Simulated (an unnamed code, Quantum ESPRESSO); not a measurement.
# AlN (Fm-3m): from the cell to the phonon bands

Wanted: phonon bands, density of states and zone-centre response of AlN (Fm-3m).

Program: Quantum ESPRESSO 7.5. Level of theory: DFT LDA, scalar-relativistic, plane waves, GBRV ultrasoft pseudopotentials. Results are calculated unless marked as measured.

**1. Starting point**

Symmetry: Fm-3m, No. 225, cubic system. Conventional cell: a = 4.069 Å, b = 4.069 Å, c = 4.069 Å, α = 90.00°, β = 90.00°, γ = 90.00°. Al has 6 N at 2.03 Å nearest. N has 6 Al at 2.03 Å nearest. Farther neighbours and most contacts between anions are not listed.

**2. A first look**

Before anything dear is run, a loose run with smearing shows whether this is a metal and how far the cell is from rest.

probe.in

```
&CONTROL
  calculation = 'scf'
  prefix      = 'x'
  outdir      = './tmp'
  pseudo_dir  = './pseudo'
  tprnfor     = .true.
  tstress     = .true.
  verbosity   = 'high'
/
&SYSTEM
  ibrav       = 2
  celldm(1)   = 7.68936363
  nat         = 2
  ntyp        = 2
  ecutwfc     = 45.0
  ecutrho     = 270.0
  occupations = 'smearing'
  smearing    = 'gaussian'
  degauss     = 0.01
/
&ELECTRONS
  conv_thr         = 1.0d-07
  mixing_beta      = 0.7
  electron_maxstep = 100
/
ATOMIC_SPECIES
 Al     26.9815  Al.upf
 N      14.0070  N.upf
ATOMIC_POSITIONS crystal
 Al     0.500000000   0.500000000   0.500000000
 N      0.000000000   0.000000000   0.000000000
K_POINTS automatic
 8 8 8 0 0 0
```

Run with:

```bash
OMP_NUM_THREADS=1 mpirun -n 2 pw.x -nk 2 -in probe.in > probe.out
```

The program printed:

```text
[banners, grids, parts of the stress and lines that vanish by symmetry left out]
Program PWSCF v.7.5
     bravais-lattice index     =            2
     lattice parameter (alat)  =       7.6894  a.u.
[...]
kinetic-energy cutoff     =      45.0000  Ry
     charge density cutoff     =     270.0000  Ry
     scf convergence threshold =      1.0E-07
[...]
Exchange-correlation= SLA  PZ   NOGX NOGC
                           (   1   1   0   0   0   0   0)
[...]
48 Sym. Ops., with inversion, found
[...]
(     0          1          0      )
                  (     0          0          1      )
[...]
(  0.0000000  1.0000000  0.0000000 )
                  (  0.0000000  0.0000000  1.0000000 )
[...]
(     1          0         -1      )
                  (     0          0         -1      )
[...]
(  0.0000000 -1.0000000  0.0000000 )
[...]
(     0          1         -1      )
                  (     0          1          0      )
[...]
( -1.0000000  0.0000000  0.0000000 )
                  (  0.0000000  1.0000000  0.0000000 )
[...]
number of k points=    29  Gaussian smearing, width (Ry)=  0.0100
[...]
End of self-consistent calculation
[...]
the Fermi energy is    12.5330 ev
!    total energy              =     -27.00648385 Ry
[...]
convergence has been achieved in   7 iterations
[...]
atom    1 type  1   force =    -0.00000000   -0.00000000   -0.00000000
     atom    2 type  2   force =     0.00000000    0.00000000    0.00000000
[...]
Total force =     0.000000     Total SCF correction =     0.000000
[...]
total   stress  (Ry/bohr**3)                   (kbar)     P=      -98.05
[...]
XML data file, charge density, pseudopotentials, collected wavefunctions

   JOB DONE.
```

It took 1.5 s on 2 MPI ranks of Arm Neoverse V2, shared host.

Read from the output:

```
volume per atom   : 8.421 Å³
pressure          : -9.805 GPa
gap on the k-mesh : 4.209 eV
```

A gap of 4.2 eV opens on this mesh, so the crystal is taken as an insulator; the start stands at -9.8 GPa.

**3. Relaxing the cell and atoms**

The harmonic expansion starts where the forces on the atoms vanish, and stress shifts the frequencies, so cell and atoms are relaxed with tight thresholds.

relax.in

```
&CONTROL
  calculation   = 'vc-relax'
  prefix        = 'x'
  outdir        = './tmp'
  pseudo_dir    = './pseudo'
  tprnfor       = .true.
  tstress       = .true.
  forc_conv_thr = 2.0d-05
  etot_conv_thr = 1.0d-07
  nstep         = 40
/
&SYSTEM
  ibrav       = 2
  celldm(1)   = 7.68936363
  nat         = 2
  ntyp        = 2
  ecutwfc     = 45.0
  ecutrho     = 270.0
  occupations = 'fixed'
  nbnd        = 6
/
&ELECTRONS
  conv_thr         = 1.0d-11
  mixing_beta      = 0.7
  electron_maxstep = 100
/
&IONS
/
&CELL
  press_conv_thr = 0.1
/
ATOMIC_SPECIES
 Al     26.9815  Al.upf
 N      14.0070  N.upf
ATOMIC_POSITIONS crystal
 Al     0.500000000   0.500000000   0.500000000
 N      0.000000000   0.000000000   0.000000000
K_POINTS automatic
 8 8 8 0 0 0
```

Run with:

```bash
OMP_NUM_THREADS=1 mpirun -n 2 pw.x -nk 2 -in relax.in > relax.out
```

The program printed:

```text
[banners, grids, parts of the stress and lines that vanish by symmetry left out]
[banner, memory and clock lines left out]
Program PWSCF v.7.5

[...]
kinetic-energy cutoff     =      45.0000  Ry
     charge density cutoff     =     270.0000  Ry
     scf convergence threshold =      1.0E-11
[...]
energy convergence thresh.=      1.0E-07
     force convergence thresh. =      2.0E-05
     press convergence thresh. =      1.0E-01
     Exchange-correlation= SLA  PZ   NOGX NOGC
                           (   1   1   0   0   0   0   0)
[...]
48 Sym. Ops., with inversion, found
[...]
number of k points=    29
[...]
End of self-consistent calculation
[...]
highest occupied, lowest unoccupied level (ev):    10.6215   14.8316
!    total energy              =     -27.00648388 Ry
[...]
convergence has been achieved in  10 iterations
[...]
atom    1 type  1   force =     0.00000000   -0.00000000    0.00000000
     atom    2 type  2   force =     0.00000000    0.00000000   -0.00000000
     Total force =     0.000000     Total SCF correction =     0.000000
[...]
total   stress  (Ry/bohr**3)                   (kbar)     P=      -97.42
[...]
number of bfgs steps    =   0
[...]
CELL_PARAMETERS (alat=  7.68936363)
[...]
ATOMIC_POSITIONS (crystal)
Al               0.5000000000        0.5000000000        0.5000000000
N               -0.0000000000       -0.0000000000        0.0000000000
[...]
New effective cutoffs (rho, wfc):  278.91   46.51
[...]
End of self-consistent calculation
[...]
highest occupied, lowest unoccupied level (ev):    11.3333   16.0172
!    total energy              =     -27.00778470 Ry
[...]
convergence has been achieved in   7 iterations
[...]
atom    1 type  1   force =     0.00000000    0.00000000    0.00000000
     atom    2 type  2   force =     0.00000000   -0.00000000    0.00000000
     Total force =     0.000000     Total SCF correction =     0.000000
[...]
total   stress  (Ry/bohr**3)                   (kbar)     P=       33.53
[...]
number of bfgs steps    =   1
[...]
CELL_PARAMETERS (alat=  7.68936363)
[...]
ATOMIC_POSITIONS (crystal)
Al               0.5000000000        0.5000000000        0.5000000000
N               -0.0000000000        0.0000000000       -0.0000000000
[...]
New effective cutoffs (rho, wfc):  276.58   46.12
[...]
End of self-consistent calculation
[...]
highest occupied, lowest unoccupied level (ev):    11.1515   15.7144
!    total energy              =     -27.00793610 Ry
[...]
convergence has been achieved in   8 iterations
[...]
atom    1 type  1   force =     0.00000000    0.00000000    0.00000000
     atom    2 type  2   force =     0.00000000    0.00000000    0.00000000
     Total force =     0.000000     Total SCF correction =     0.000000
[...]
total   stress  (Ry/bohr**3)                   (kbar)     P=       -1.91
[...]
number of bfgs steps    =   2
[...]
CELL_PARAMETERS (alat=  7.68936363)
[...]
ATOMIC_POSITIONS (crystal)
[...]
New effective cutoffs (rho, wfc):  276.70   46.15
[...]
End of self-consistent calculation
[...]
highest occupied, lowest unoccupied level (ev):    11.1613   15.7307
!    total energy              =     -27.00793659 Ry
[...]
convergence has been achieved in   7 iterations
[...]
atom    1 type  1   force =     0.00000000   -0.00000000    0.00000000
     atom    2 type  2   force =    -0.00000000   -0.00000000    0.00000000
     Total force =     0.000000     Total SCF correction =     0.000000
[...]
total   stress  (Ry/bohr**3)                   (kbar)     P=       -0.03
[...]
number of bfgs steps    =   3
[...]
small trust_radius: resetting bfgs history
[...]
CELL_PARAMETERS (alat=  7.68936363)
[...]
ATOMIC_POSITIONS (crystal)
[...]
New effective cutoffs (rho, wfc):  276.71   46.15
[...]
End of self-consistent calculation
[...]
highest occupied, lowest unoccupied level (ev):    11.1616   15.7311
!    total energy              =     -27.00793659 Ry
[...]
convergence has been achieved in   4 iterations
[...]
atom    1 type  1   force =    -0.00000000   -0.00000000    0.00000000
     atom    2 type  2   force =     0.00000000    0.00000000   -0.00000000
     Total force =     0.000000     Total SCF correction =     0.000000
[...]
total   stress  (Ry/bohr**3)                   (kbar)     P=        0.02
[...]
bfgs converged in   5 scf cycles and   4 bfgs steps
[...]
End of BFGS Geometry Optimization
     Final enthalpy           =     -27.0079365945 Ry
     File ./tmp/x.bfgs deleted, as requested
[...]
CELL_PARAMETERS (alat=  7.68936363)
[...]
ATOMIC_POSITIONS (crystal)
Al               0.5000000000        0.5000000000        0.5000000000
N                0.0000000000        0.0000000000       -0.0000000000
[...]
Final scf calculation at the relaxed structure.
[...]
kinetic-energy cutoff     =      45.0000  Ry
     charge density cutoff     =     270.0000  Ry
     scf convergence threshold =      1.0E-13
[...]
press convergence thresh. =      1.0E-01
     Exchange-correlation= SLA  PZ   NOGX NOGC
                           (   1   1   0   0   0   0   0)
[...]
48 Sym. Ops., with inversion, found
[...]
number of k points=    29
[...]
c_bands:  1 eigenvalues not converged
     c_bands:  1 eigenvalues not converged
[...]
End of self-consistent calculation
[...]
highest occupied, lowest unoccupied level (ev):    11.1617   15.7312
!    total energy              =     -27.00791480 Ry
[...]
convergence has been achieved in  20 iterations
[...]
atom    1 type  1   force =     0.00000000    0.00000000    0.00000000
     atom    2 type  2   force =    -0.00000000    0.00000000   -0.00000000
     Total force =     0.000000     Total SCF correction =     0.000000
[...]
total   stress  (Ry/bohr**3)                   (kbar)     P=        0.33
[...]
XML data file, charge density, pseudopotentials, collected wavefunctions
```

It took 5.7 s on 2 MPI ranks.

The steps of the relaxation:

```tsv
step	energy less that of the first step (eV)	largest force (eV/Å)	pressure (GPa)	volume (Å³)
1	0.0000	0.0000	-9.74	16.84
2	-0.0177	0.0000	3.35	16.02
3	-0.0198	0.0000	-0.19	16.22
4	-0.0198	0.0000	0.00	16.21
5	-0.0198	0.0000	0.00	16.21
6	-0.0195	0.0000	0.03	16.21
```

```tsv
conventional cell, symmetrised	before	after	change
a (Å)	4.069	4.018	-1.3 %
b (Å)	4.069	4.018	-1.3 %
c (Å)	4.069	4.018	-1.3 %
volume (Å³/atom)	8.42	8.11	-3.7 %
```

Final coordinates:

```cif
data_structure
_symmetry_space_group_name_H-M 'P 1'
_symmetry_Int_Tables_number 1
_cell_length_a 2.8408
_cell_length_b 2.8408
_cell_length_c 2.8408
_cell_angle_alpha 60.000
_cell_angle_beta 60.000
_cell_angle_gamma 60.000
_cell_volume 16.21
loop_
_atom_site_label
_atom_site_type_symbol
_atom_site_fract_x
_atom_site_fract_y
_atom_site_fract_z
_atom_site_occupancy
Al1 Al 0.50000 0.50000 0.50000 1
N2 N 0.00000 0.00000 0.00000 1
```

The last row of the table of steps is pw.x's closing run on a basis chosen anew for the final cell, so its energy can jump.

Numbers from this step:

| Item | Value |
| --- | --- |
| volume per atom | 8.106 Å³ |
| pressure | 0.033 GPa |
| gap on the k-mesh | 4.569 eV |

The volume changes by -3.7 % from the cell with which this run began.

**4. Ground state**

Perturbation theory inherits every error of the wavefunctions, so the threshold is set near the limit of the arithmetic. With a gap, occupations are fixed, which also allows the response to an electric field.

scf.in

```
&CONTROL
  calculation = 'scf'
  prefix      = 'x'
  outdir      = './tmp'
  pseudo_dir  = './pseudo'
  tprnfor     = .true.
  tstress     = .true.
/
&SYSTEM
  ibrav       = 2
  celldm(1)   = 7.59208784
  nat         = 2
  ntyp        = 2
  ecutwfc     = 45.0
  ecutrho     = 270.0
  occupations = 'fixed'
  nbnd        = 6
/
&ELECTRONS
  conv_thr         = 1.0d-12
  mixing_beta      = 0.7
  electron_maxstep = 100
/
ATOMIC_SPECIES
 Al     26.9815  Al.upf
 N      14.0070  N.upf
ATOMIC_POSITIONS crystal
 Al     0.500000000   0.500000000   0.500000000
 N      0.000000000   0.000000000   0.000000000
K_POINTS automatic
 8 8 8 0 0 0
```

Run with:

```bash
OMP_NUM_THREADS=1 mpirun -n 2 pw.x -nk 2 -in scf.in > scf.out
```

The program printed:

```text
[banners, grids, parts of the stress and lines that vanish by symmetry left out]
[banner, memory and clock lines left out]
Program PWSCF v.7.5

[...]
kinetic-energy cutoff     =      45.0000  Ry
     charge density cutoff     =     270.0000  Ry
     scf convergence threshold =      1.0E-12
[...]
Exchange-correlation= SLA  PZ   NOGX NOGC
                           (   1   1   0   0   0   0   0)
[...]
48 Sym. Ops., with inversion, found
[...]
number of k points=    29
[...]
End of self-consistent calculation
[...]
highest occupied, lowest unoccupied level (ev):    11.1617   15.7312
!    total energy              =     -27.00791480 Ry
[...]
convergence has been achieved in  11 iterations
[...]
atom    1 type  1   force =     0.00000000    0.00000000    0.00000000
     atom    2 type  2   force =     0.00000000    0.00000000    0.00000000
     Total force =     0.000000     Total SCF correction =     0.000000
[...]
total   stress  (Ry/bohr**3)                   (kbar)     P=        0.33
[...]
XML data file, charge density, pseudopotentials, collected wavefunctions
```

Wall time 1.7 s (2 MPI ranks).

The cell stands at 0.033 GPa, close enough for phonons.

(Continued in part 2 of 4.)

[Host names and launcher messages were left out of these logs when they were recorded.]

[Logs are printed without paths, hosts, clocks, repeated set-up lines and the standing remarks that a program may print on its own settings, such as how far it seeks lower states.]

[Hosts, paths, dates, database ids (printed as entryN), source tags and the programs' standing remarks are cut or masked in the printed files.]
